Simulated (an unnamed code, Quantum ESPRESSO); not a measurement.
## WSi2 (001), C11b: biaxial strain and the free axis

A thin film takes the in-plane lattice of its substrate and is free along the normal. How do the free axis and the stress follow the misfit? The strained cell has c along the film normal; unstrained it is a = 3.2029 Å, b = 3.2029 Å, c = 7.8162 Å, α = 90.00°, β = 90.00°, γ = 90.00°, with 6 atoms.

Calculated with the unnamed code, PBEsol, PAW files of the set soft_1, cutoff 600 eV, Fermi–Dirac smearing 0.05 eV, k-mesh 14×14×6, no spin polarisation, no spin-orbit coupling.

Relaxed positions at 0 %:

```csv
atom,x,y,z
W,0.0000,0.0000,0.0000
W,0.5000,0.5000,0.5000
Si,0.0000,0.0000,0.3345
Si,0.0000,0.0000,0.6655
Si,0.5000,0.5000,0.8345
Si,0.5000,0.5000,0.1655
```

```csv
ε∥ (%),a (Å),c (Å),ε⊥ (%),"σ (GPa, tension positive)"
−3,3.1068,7.9173,1.294,−17.70
−2,3.1388,7.8793,0.808,−11.45
−1,3.1708,7.8456,0.376,−5.55
0,3.2029,7.8162,0.000,−0.01
2,3.2669,7.7653,−0.651,9.83
3,3.2989,7.7429,−0.938,14.11
```

**Question.** A film of this kind shows the reflection with d = c/6 at 2θ = 72.785° (Cu Kα1, λ = 1.5406 Å). What are its in-plane strain and stress?

Least squares with y = y0 + y1 ε + y2 ε² (ε in %) gives ε⊥ = −0.005 + (−0.3694) ε + (0.0204) ε² and σ = −0.03 + (5.308) ε + (−0.197) ε² GPa. The linear terms put the ratio of free to applied strain at −0.369 and the biaxial modulus at 531 GPa.

Bragg's law gives c = 6λ/(2 sin θ) = 7.7898 Å, so ε⊥ = −0.337 %. Solving the quadratic for the root near zero gives ε∥ = 0.95 % and σ = 4.83 GPa. The run was made at +1 % and its stress is 5.13 GPa.

With c as the unique axis, zero normal stress gives ε⊥/ε∥ = −2C13/C33 for relaxed atoms, so 2C13/C33 is about 0.37.

The negative ε² term means that the crystal stiffens in compression and softens in tension.

The same fit over all rows at other levels or in other programs gives the strain ratio = −0.365 with PBEsol (Quantum ESPRESSO, PseudoDojo) and −0.370 with PBEsol (Quantum ESPRESSO, GBRV).

Wall times in the study that this comes from, which may hold more runs than are used here (cell relaxation, PBEsol, Si2W), on shared hosts:

| program | atoms | k-mesh | cutoff | hardware | runs | wall time |
| --- | --- | --- | --- | --- | --- | --- |
| unnamed code | 3 | 19×19×19 | 600 eV | 4 threads of Arm Neoverse V2 | 1 | 24 s |
| unnamed code | 6 | 14×14×6 | 600 eV | 4 threads of Arm Neoverse V2 | 7 | 13 to 31 s each |

[Logs are printed without paths, hosts, clocks, repeated set-up lines and the standing remarks that a program may print on its own settings, such as how far it seeks lower states.]

[This study's Quantum ESPRESSO runs used version 7.5.]
